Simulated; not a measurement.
## hypothetical GdCuC2: which magnetic order is lowest

Does hypothetical GdCuC2 prefer parallel or opposed moments?

Program: an electronic-structure code. Level of theory: PBEsol with U = 6 eV on Gd f; plane-wave spin-polarised DFT, collinear, default PAW files, relaxation of atoms and cell. Results are calculated unless marked as measured.

## Step 1: The structure

It takes space group Amm2 (No. 38, orthorhombic). The conventional cell has a = 3.667 Å, b = 4.514 Å, c = 6.044 Å, α = 90.00°, β = 90.00°, γ = 90.00°. Nearest to Gd lie 8 C at 2.68 to 2.70 Å and 6 Cu at 2.96 to 2.99 Å. Nearest to Cu lie 4 C at 1.95 to 1.99 Å and 6 Gd at 2.96 to 2.99 Å. Nearest to C lie 1 C at 1.38 Å and 2 Cu at 1.95 to 1.99 Å and 4 Gd at 2.68 to 2.70 Å. invented: GdCoC2 (Amm2) with Cu for Co. Farther neighbours are not listed.

## Step 2: A first, coarse relaxation

Lattice and positions are set free, within the symmetry that the program keeps.

The input, input.yaml:

```yaml
crystal:
  lattice:
    - [3.667195, 0.0, 0.0]
    - [0.0, 2.256786, 3.021894]
    - [0.0, -2.256786, 3.021894]
  atoms:
    - { symbol: Gd, position: [0.0, 0.00388472, 0.00388472], spin: 7.0 }
    - { symbol: Cu, position: [0.5, 0.38828412, 0.38828412] }
    - { symbol: C, position: [0.5, 0.84968538, 0.54313322] }
    - { symbol: C, position: [0.5, 0.54313322, 0.84968538] }
magnetization:
  spin_polarized: true
kpoints:
  mp_grid: { grid: [8, 8, 8] }
hamiltonian:
  xc: pbesol
  hubbard: { sites: [{ species: Gd, l: f, u_eff: 6.0 }] }
scf:
  occupations: { method: fermi_dirac, width: 0.05 }
  lower_state_search: "off"
relax:
  adjacent_minimum: "off"
  f_tol: 0.05
  max_steps: 40
  cell: { stress_tol: 0.5 }
```

Command:

```console
$ dft run input.yaml --threads 2 --pin off --max-ram 5120MiB --backend cpu --events-out ev --progress --plain --runs-dir out
```

Numbers of over 12 decimals in the logs are rounded to 6 here.

Log:

```text
Gd: projections on atomic orbitals take those of the free atom [Kr 4d10] 4f7 5s2 5p6 5d1 6s2, of charge +0.00 (hamiltonian.pseudopotentials.projection_atoms); the dataset's partial waves leave at most 2.5e-4 of an orbital's norm unspanned inside its sphere
Cu: projections on atomic orbitals take those of the free atom [Ne] 3s2 3p6 3d10 4s1, of charge +0.00 (hamiltonian.pseudopotentials.projection_atoms); the dataset's partial waves leave at most 2.0e-6 of an orbital's norm unspanned inside its sphere
C: projections on atomic orbitals take those of the free atom [He] 2s2 2p2, of charge +0.00 (hamiltonian.pseudopotentials.projection_atoms); the dataset's partial waves leave at most 3.7e-9 of an orbital's norm unspanned inside its sphere
Engine: dft, aarch64-unknown-linux-gnu
Pseudopotentials: kind: paw
Pseudopotential: Gd, paw, valence charge 18, recommended cutoff 420 eV (normal), Gd.paw
Pseudopotential: Cu, paw, valence charge 19, recommended cutoff 420 eV (normal), Cu.paw
Pseudopotential: C, paw, valence charge 4, recommended cutoff 420 eV (normal), C.paw
Functional definition: PBEsol
  exchange = pbesol_x
  correlation = pbesol_c
Crystal: 4 atoms, lattice volume = 50.019 Å³
Basis set: ecut = 420 eV, 981 PW (Γ), exchange–correlation on 50×54×54 points (8 copies of the dense FFT grid, shifted against one another)
Bands: 32, of which v1, the nominal top of the filled ones, is band 23 counted from 1 (22 counted from 0)
Symmetry: 4 space group operations
Space group: Amm2 (ITA 38), of the structure as read, at distance tolerance 3.7e-5 Å
Magnetic group: BNS 38.187 (UNI 285), of the structure as read, at distance tolerance 3.7e-5 Å
k-points: 105 of 512 (time reversal used)
Non-local potential: Gd, projectors of the file, l = 0: 3, l = 1: 2, l = 2: 2, l = 3: 3
Non-local potential: Cu, projectors of the file, l = 0: 3, l = 1: 2, l = 2: 3, l = 3: 1
Non-local potential: C, projectors of the file, l = 0: 2, l = 1: 2, l = 2: 1
PAW form: soft (Blöchl's): semilocal exchange-correlation on the pseudo side does not see the compensation charge
PAW frozen core: Gd, regenerated for the run's functional, and the local potential with it (the file was generated under x = pbe(κ = 0.804, μ = 0.219515), c = pbe(β = 0.066725))
PAW frozen core: Cu, regenerated for the run's functional, and the local potential with it (the file was generated under x = pbe(κ = 0.804, μ = 0.219515), c = pbe(β = 0.066725))
PAW frozen core: C, regenerated for the run's functional, and the local potential with it (the file was generated under x = pbe(κ = 0.804, μ = 0.219515), c = pbe(β = 0.066725))
PAW one-centre angular grid: Gd, 590 points (default); XC on 64 Gauss nodes
PAW one-centre angular grid: Cu, 590 points (default); XC on 64 Gauss nodes
PAW one-centre angular grid: C, 110 points (default); XC on 64 Gauss nodes
Initial density: superposition of atomic densities (chi_scale 0.1, normalization cell, long waves kept (reshape's long-wave potential 0.00 eV rms))
Starting moments: Σ|m| = 7 μB on 1 of 4 sites
Initial wavefunctions: pseudopotential atomic-orbital guess
Functional: x = pbesol(κ = 0.804, μ = 0.123457), c = pbesol(β = 0.046)
SCF iter   1: F=—  HF=-16325.181676 eV  |F-HF|=—  |Δ(HF+E_count)|=         —  Δρ=6.70e-1 (↑5.92e-1 ↓6.70e-1)  dr2=7.49e2  dr2_m=4.80e0  M=3.313 μB ∫|m|=3.470 μB  β_m=0.30  ethr=3.10e-3  ⟨swp⟩=5.9  Hψ=24326  notcnv=0
preconditioner: auto → Kerker (q_TF=auto, 2.681 Å⁻¹)  [metal: Δε(μ)=0.002 eV  Ē_g=11.389 eV  σ=0.050 eV  W_gap=0.01  n_scr=16 (ndim 8)  ℏωp=31.1 eV  f_vac=0.000  D(μ)=19.95/eV (n_scr^D=498)]
spin=Collinear: Kerker preconditioning applied to the charge; magnetization (m = ρ↑ − ρ↓) channel mixes plain (no charge-response kernel on spin).
[...]
SCF iter  15: F=-16310.106477 eV  HF=-16310.106477 eV  |F-HF|=3.46e-8  |Δ(HF+E_count)|=   1.90e-7  Δρ=5.77e-6 (↑5.24e-6 ↓5.77e-6)  dr2=6.34e-8  dr2_m=4.67e-10  M=7.078 μB ∫|m|=7.209 μB  ethr=2.22e-10  ⟨swp⟩=4.0  Hψ=28936  notcnv=0
SCF 1 converged in 15 iterations: F = -16310.106477 eV  dr2 = 6.34e-8
[...]
relax step   1: F+E_penalty+E_count = -16310.10647738 eV  Δ(F+E_penalty+E_count) = +0.000e0 eV  max|allowed force component| = 3.460e-1 eV/Å  Δτ_max = 0.0000 Å  P = +0.983 GPa  Ω = 50.019 Å³  (15 SCF iters, dr2 threshold 1.00e-7 eV, accepted)
[...]
relax step   2: F+E_penalty+E_count = -16310.11134034 eV  Δ(F+E_penalty+E_count) = -4.863e-3 eV  max|allowed force component| = 5.902e-1 eV/Å  Δτ_max = 0.0589 Å  P = +2.370 GPa  Ω = 49.450 Å³  energy of the carried Pulay correction = +9.271e-4 eV  (9 SCF iters, dr2 threshold 4.00e-7 eV, accepted)
[...]
relax step   4: F+E_penalty+E_count = -16310.13930337 eV  Δ(F+E_penalty+E_count) = -4.789e-3 eV  max|allowed force component| = 2.914e-1 eV/Å  Δτ_max = 0.0175 Å  P = +0.707 GPa  Ω = 50.187 Å³  energy of the carried Pulay correction = -2.724e-4 eV  (9 SCF iters, dr2 threshold 4.00e-7 eV, accepted)
[...]
relax step   6: F+E_penalty+E_count = -16310.14254372 eV  Δ(F+E_penalty+E_count) = -9.935e-4 eV  max|allowed force component| = 2.378e-2 eV/Å  Δτ_max = 0.0000 Å  P = -0.046 GPa  Ω = 50.204 Å³  stress off target by 7.47e-2 GPa  SCF on the basis re-selected at this cell (its energy is not comparable with the rows above)  (5 SCF iters)
basis re-selected at this cell: Δ(F+E_penalty+E_count) = -9.935e-4 eV, ΔP = +0.025 GPa vs the last step (what re-selecting the basis moved, of the pressure what is left beyond the Pulay correction that the steps carried, after the strain that the cell walked since its last selection, with what the two solves' SCF thresholds leave and, on support functions, any second-order correction that the steps lacked; it is no m [...]
SCF converged after 5 iterations
Magnetization: 7.0720 μB (26.0360 up, 18.9640 down)
Absolute magnetization: 7.2118 μB (∫|ρ↑−ρ↓|, with the PAW one-centre terms)
Spin contamination: 0.0224 ħ² per cell (⟨S²⟩ above its minimum at these occupations)
Per-site moments (μB) at R_I (Å): [(6.984756, 1.101325), (-0.00502611, 0.807830), (-0.015043, 0.565078), (-0.015043, 0.565078)]
Free energy (F): -16310.142544 eV
Harris-Foulkes:  -16310.142544 eV  (|F-HF|=7.62e-10)
Internal energy: -16310.135239 eV  (E = F + TS)
E sigma→0 (E₀):  -16310.138891 eV
Entropy (-TS):   -0.007305 eV (-1.826 meV/atom)
Fermi energy:    15.528551 eV
--- Per-component energies (eV) ---
  E_band       = -358.087254
  E_kinetic    = 883.152615
  E_local      = -6839.680639  (includes V_loc(G=0)·N_el)
  E_nonlocal   = 727.493991
  E_hartree    = 2968.233747
  E_xc         = -419.276490
  E_vxc        = -490.668445  (∫ρ·V_xc dr)
  E_hubbard    = 0.105122  (on-site DFT+U / exact-exchange correction)
  E_vhub       = -20.855425  (the Hubbard potential's part of the band-sum identity)
  E_paw        = -8155.091484  (= ΣΔE_a)
  E_vpaw       = -553.996388  (= ΣTr[D̂ρ^β])
  E_aug_tail   = 0.000244  (compensation charges beyond the density's cutoff)
  E_ewald      = -5475.981917
  E_core_change = 0.909574  (= ΣΔE_core)
  E_smearing   = -0.007305  (= −TS)
  E_closure    = -0.000000  (closes the sum)
  Σ components = -16310.142544   (vs F -16310.142544, Δ=0.00e0)
--- Forces (eV/Å), atoms counted from 1 ---
  atom   1  Gd    -0.00000000    -0.00000000    -0.00636286
  atom   2  Cu     0.00000000     0.00000000    -0.01209010
  atom   3  C     -0.00000000    -0.02378048     0.00923056
  atom   4  C     -0.00000000     0.02378048     0.00923056
  max |Σ_I F_I| component: 8.15e-6 eV/Å
--- Stress (GPa, compression-positive) ---
       -0.022175       0.000000      -0.000000
        0.000000      -0.074722      -0.000000
       -0.000000      -0.000000      -0.040777
  P = ⅓ Tr σ = -0.0459 GPa (-0.459 kbar)
Occupation matrices written to <dir>
--- Relaxed structure (5 steps of the walk, 5 accepted, 1 SCFs on fresh bases) ---
  F+E_penalty+E_count = -16310.14254372 eV   max|allowed force component| = 2.378e-2 eV/Å   (the final SCF, on the basis selected at the relaxed cell)
  cell:  # Å, volume = 50.2036 Å³
    - [3.595679, 4.7415566134015315e-18, 0]
    - [2.917946436808503e-18, 2.248232, 3.105151]
    - [-2.917946436808519e-18, -2.248232, 3.105151]
  atoms:
    - { symbol: Gd, position: [0, 0.00323189, 0.00323189] }
    - { symbol: Cu, position: [0.5, 0.387209, 0.387209] }
    - { symbol: C, position: [0.5, 0.849602, 0.544944] }
    - { symbol: C, position: [0.5, 0.544944, 0.849602] }
```

Wall time 2 min (2 threads of Arm Neoverse V2, shared host); peak memory 0.72 GiB; 3.9 min of CPU time.

Relaxation path:

| step | energy less that of the first step (eV) | largest force component (eV/Å) | pressure (GPa) | volume (Å³) |
| --- | --- | --- | --- | --- |
| 1 | 0.0000 | 0.3460 | 0.98 | 50.02 |
| 2 | -0.0049 | 0.5902 | 2.37 | 49.45 |
| 3 | -0.0280 | 0.2751 | 0.80 | 49.91 |
| 4 | -0.0328 | 0.2914 | 0.71 | 50.19 |
| 5 | -0.0351 | 0.0236 | -0.07 | 50.20 |
| 6* | -0.0361 | 0.0238 | -0.05 | 50.20 |

Relaxation steps marked * repeat the geometry before them on a plane-wave basis chosen anew for their cell, so energy and pressure can jump there.

The run keeps the 4 symmetry operations that it works with, so distortions that break them were not tested.

| conventional cell, symmetrised | before | after | change |
| --- | --- | --- | --- |
| a (Å) | 3.667 | 3.596 | -2.0 % |
| b (Å) | 4.514 | 4.496 | -0.4 % |
| c (Å) | 6.044 | 6.210 | +2.8 % |
| volume (Å³/atom) | 12.50 | 12.55 | +0.4 % |

The relaxed structure:

```xyz
4
Lattice="3.5957 0.0000 0.0000 0.0000 2.2482 3.1052 0.0000 -2.2482 3.1052" Properties=species:S:1:pos:R:3 pbc="T T T"
Gd    0.0000    0.0000    0.0201
Cu    1.7978    0.0000    2.4047
C     1.7978    0.6849    4.3303
C     1.7978   -0.6849    4.3303
```

The relaxation ends with a largest force component of 0.024 eV/Å and a pressure of -0.05 GPa.

## Step 3: Relaxing the structure

This relaxation starts from the cell in which the run before ended, with a plane-wave basis chosen for that cell.

input.yaml, the sections that differ from step 2:

```yaml
crystal:
  lattice:
    - [3.59567894, 0.0, 0.0]
    - [0.0, 2.24823182, 3.10515075]
    - [0.0, -2.24823182, 3.10515075]
  atoms:
    - { symbol: Gd, position: [0.0, 0.00323189, 0.00323189], spin: 7.0 }
    - { symbol: Cu, position: [0.5, 0.38720907, 0.38720907] }
    - { symbol: C, position: [0.5, 0.84960248, 0.54494401] }
    - { symbol: C, position: [0.5, 0.54494401, 0.84960248] }
kpoints:
  mp_grid: { grid: [10, 10, 10] }
relax:
  adjacent_minimum: "off"
  f_tol: 0.01
  max_steps: 60
  cell: {}
# magnetization, hamiltonian, scf: as in step 2
```

Log:

```text
[...]
Crystal: 4 atoms, lattice volume = 50.204 Å³
Basis set: ecut = 420 eV, 985 PW (Γ), exchange–correlation on 50×54×54 points (8 copies of the dense FFT grid, shifted against one another)
Bands: 32, of which v1, the nominal top of the filled ones, is band 23 counted from 1 (22 counted from 0)
Symmetry: 4 space group operations
[...]
k-points: 186 of 1000 (time reversal used)
[...]
Starting moments: Σ|m| = 7 μB on 1 of 4 sites
[...]
SCF iter   1: F=—  HF=-16324.992046 eV  |F-HF|=—  |Δ(HF+E_count)|=         —  Δρ=6.69e-1 (↑5.92e-1 ↓6.69e-1)  dr2=7.52e2  dr2_m=4.78e0  M=3.308 μB ∫|m|=3.464 μB  β_m=0.30  ethr=3.10e-3  ⟨swp⟩=5.9  Hψ=43036  notcnv=0
[...]
SCF iter  15: F=-16310.141597 eV  HF=-16310.141597 eV  |F-HF|=4.71e-8  |Δ(HF+E_count)|=   1.98e-7  Δρ=6.54e-6 (↑5.70e-6 ↓6.54e-6)  dr2=7.17e-8  dr2_m=3.97e-10  M=7.092 μB ∫|m|=7.210 μB  ethr=2.22e-10  ⟨swp⟩=4.1  Hψ=52848  notcnv=0
SCF 1 converged in 15 iterations: F = -16310.141597 eV  dr2 = 7.17e-8
[...]
relax step   1: F+E_penalty+E_count = -16310.14159704 eV  Δ(F+E_penalty+E_count) = +0.000e0 eV  max|allowed force component| = 2.888e-2 eV/Å  Δτ_max = 0.0000 Å  P = +0.003 GPa  Ω = 50.204 Å³  (15 SCF iters, dr2 threshold 1.00e-7 eV, accepted)
[...]
relax step   2: F+E_penalty+E_count = -16310.14168090 eV  Δ(F+E_penalty+E_count) = -8.386e-5 eV  max|allowed force component| = 3.034e-2 eV/Å  Δτ_max = 0.0040 Å  P = +0.033 GPa  Ω = 50.189 Å³  energy of the carried Pulay correction = +2.400e-5 eV  (7 SCF iters, dr2 threshold 5.21e-8 eV, accepted)
[...]
relax step   4: F+E_penalty+E_count = -16310.14170503 eV  Δ(F+E_penalty+E_count) = -7.381e-6 eV  max|allowed force component| = 8.582e-3 eV/Å  Δτ_max = 0.0005 Å  P = -0.005 GPa  Ω = 50.209 Å³  energy of the carried Pulay correction = -8.165e-6 eV  (5 SCF iters, dr2 threshold 3.26e-8 eV, accepted)
[...]
relax step   5: F+E_penalty+E_count = -16310.14170960 eV  Δ(F+E_penalty+E_count) = -4.569e-6 eV  max|allowed force component| = 8.594e-3 eV/Å  Δτ_max = 0.0000 Å  P = -0.004 GPa  Ω = 50.209 Å³  stress off target by 2.55e-2 GPa  SCF on the basis re-selected at this cell (its energy is not comparable with the rows above)  (6 SCF iters)
[...]
SCF converged after 6 iterations
Magnetization: 7.0922 μB (26.0461 up, 18.9539 down)
Absolute magnetization: 7.2140 μB (∫|ρ↑−ρ↓|, with the PAW one-centre terms)
[...]
Per-site moments (μB) at R_I (Å): [(6.988227, 1.102283), (-0.000341219, 0.807361), (-0.013752, 0.564979), (-0.013752, 0.564979)]
Free energy (F): -16310.141710 eV
[...]
Internal energy: -16310.133923 eV  (E = F + TS)
E sigma→0 (E₀):  -16310.137817 eV
Entropy (-TS):   -0.007786 eV (-1.947 meV/atom)
Fermi energy:    15.515475 eV
[...]
--- Forces (eV/Å), atoms counted from 1 ---
  atom   1  Gd     0.00000000    -0.00000000    -0.00126269
  atom   2  Cu     0.00000000     0.00000000     0.00115903
  atom   3  C     -0.00000000    -0.00859436     0.00005140
  atom   4  C     -0.00000000     0.00859436     0.00005140
  max |Σ_I F_I| component: 8.51e-7 eV/Å
--- Stress (GPa, compression-positive) ---
       -0.003391       0.000000      -0.000000
        0.000000      -0.025514      -0.000000
       -0.000000      -0.000000       0.015533
  P = ⅓ Tr σ = -0.0045 GPa (-0.045 kbar)
Occupation matrices written to <dir>
--- Relaxed structure (4 steps of the walk, 4 accepted, 1 SCFs on fresh bases) ---
[...]
cell:  # Å, volume = 50.2086 Å³
    - [3.595636, 0.0, 0.0]
    - [0.0, 2.249862, 3.103250]
    - [0.0, -2.249862, 3.103250]
  atoms:
    - { symbol: Gd, position: [0.0, 0.00293247, 0.00293247] }
    - { symbol: Cu, position: [0.5, 0.386934, 0.386934] }
    - { symbol: C, position: [0.5, 0.849753, 0.545368] }
    - { symbol: C, position: [0.5, 0.545368, 0.849753] }
```

It took 2.6 min on 2 threads; peak memory 0.98 GiB.

The steps of the relaxation:

| step | energy less that of the first step (eV) | largest force component (eV/Å) | pressure (GPa) | volume (Å³) |
| --- | --- | --- | --- | --- |
| 1 | 0.0000 | 0.0289 | 0.00 | 50.20 |
| 2 | -0.0001 | 0.0303 | 0.03 | 50.19 |
| 3 | -0.0001 | 0.0146 | 0.00 | 50.20 |
| 4 | -0.0001 | 0.0086 | 0.00 | 50.21 |
| 5* | -0.0001 | 0.0086 | 0.00 | 50.21 |

Relaxation steps marked * repeat the geometry before them on a plane-wave basis chosen anew for their cell, so energy and pressure can jump there.

Forces are held to the 4 operations that the run works with; a distortion that breaks them can't arise in this run.

| conventional cell, symmetrised | before | after | change |
| --- | --- | --- | --- |
| a (Å) | 3.596 | 3.596 | -0.0 % |
| b (Å) | 4.496 | 4.500 | +0.1 % |
| c (Å) | 6.210 | 6.207 | -0.1 % |
| volume (Å³/atom) | 12.55 | 12.55 | +0.0 % |

## Step 4: Order 1, typed as ferro +

The first start has every moment pointing the same way.

input.yaml, the sections that differ from step 3:

```yaml
crystal:
  lattice:
    - [3.59563554, 0.0, 0.0]
    - [0.0, 2.24986182, 3.10325021]
    - [0.0, -2.24986182, 3.10325021]
  atoms:
    - { symbol: Gd, position: [0.0, 0.00293247, 0.00293247], spin: 7.0 }
    - { symbol: Cu, position: [0.5, 0.38693397, 0.38693397] }
    - { symbol: C, position: [0.5, 0.84975286, 0.54536815] }
    - { symbol: C, position: [0.5, 0.54536815, 0.84975286] }
scf:
  occupations: { method: fermi_dirac, width: 0.05 }
checkpoint:
  write: ground.run
  compress: false
  write_wavefunctions: false
  write_every: 100000
# magnetization, kpoints, hamiltonian: as in step 3
# relax: removed
```

Log:

```text
[...]
Crystal: 4 atoms, lattice volume = 50.209 Å³
Basis set: ecut = 420 eV, 981 PW (Γ)
Bands: 32, of which v1, the nominal top of the filled ones, is band 23 counted from 1 (22 counted from 0)
Symmetry: 4 space group operations
[...]
k-points: 186 of 1000 (time reversal used)
[...]
Starting moments: Σ|m| = 7 μB on 1 of 4 sites
[...]
SCF iter   1: F=—  HF=-16324.772689 eV  |F-HF|=—  |Δ(HF+E_count)|=         —  Δρ=3.94e-1 (↑3.94e-1 ↓3.88e-1)  dr2=2.60e2  dr2_m=1.34e-1  M=7.126 μB ∫|m|=7.263 μB  β_m=0.30  ethr=3.10e-3  ⟨swp⟩=5.8  Hψ=42920  notcnv=0
[...]
SCF iter  15: F=-16310.141709 eV  HF=-16310.141709 eV  |F-HF|=2.65e-8  |Δ(HF+E_count)|=  1.87e-10  Δρ=4.36e-6 (↑4.36e-6 ↓4.27e-6)  dr2=2.87e-8  dr2_m=6.30e-11  M=7.092 μB ∫|m|=7.210 μB  ethr=8.85e-11  ⟨swp⟩=7.6  Hψ=46877  notcnv=0
SCF 1 converged in 15 iterations: F = -16310.141709 eV  dr2 = 2.87e-8
[...]
SCF converged after 15 iterations
Magnetization: 7.0922 μB (26.0461 up, 18.9539 down)
Absolute magnetization: 7.2140 μB (∫|ρ↑−ρ↓|, with the PAW one-centre terms)
[...]
Per-site moments (μB) at R_I (Å): [(6.988226, 1.102283), (-0.000341233, 0.807361), (-0.013751, 0.564979), (-0.013751, 0.564979)]
Free energy (F): -16310.141709 eV
[...]
Internal energy: -16310.133923 eV  (E = F + TS)
E sigma→0 (E₀):  -16310.137816 eV
Entropy (-TS):   -0.007786 eV (-1.947 meV/atom)
Fermi energy:    15.515489 eV
[...]
Occupation matrices written to <dir>
```

Run time: 51 s. Hardware: 2 threads; peak memory 0.91 GiB; 98 s of CPU time.

In the SCF lines HF is the Harris–Foulkes energy and dr2 the Hartree energy of the density residual, in eV; the loop may stop once dr2 is under the threshold and the program's other checks hold. Hψ counts applications of the Hamiltonian.

Site moment by atom:

| atom | site moment (μB) |
| --- | --- |
| Gd1 | 6.99 |
| Cu2 | 0.00 |
| C3 | -0.01 |
| C4 | -0.01 |

The run ends ferromagnetic, with moments up to 6.99 μB.

(Continued in part 2 of 2.)

[Logs and program files are shortened in this print: banners, set-up blocks, solver, clock and traceback lines can be left out without a mark of their own.]

[Logs are printed without paths, hosts, clocks, repeated set-up lines and the standing remarks that a program may print on its own settings, such as how far it seeks lower states.]

[Hosts, paths, dates, database ids (printed as entryN), source tags and the programs' standing remarks are cut or masked in the printed files.]

[Where a cell is said to come from a database of computed structures, the database is the Materials Project.]
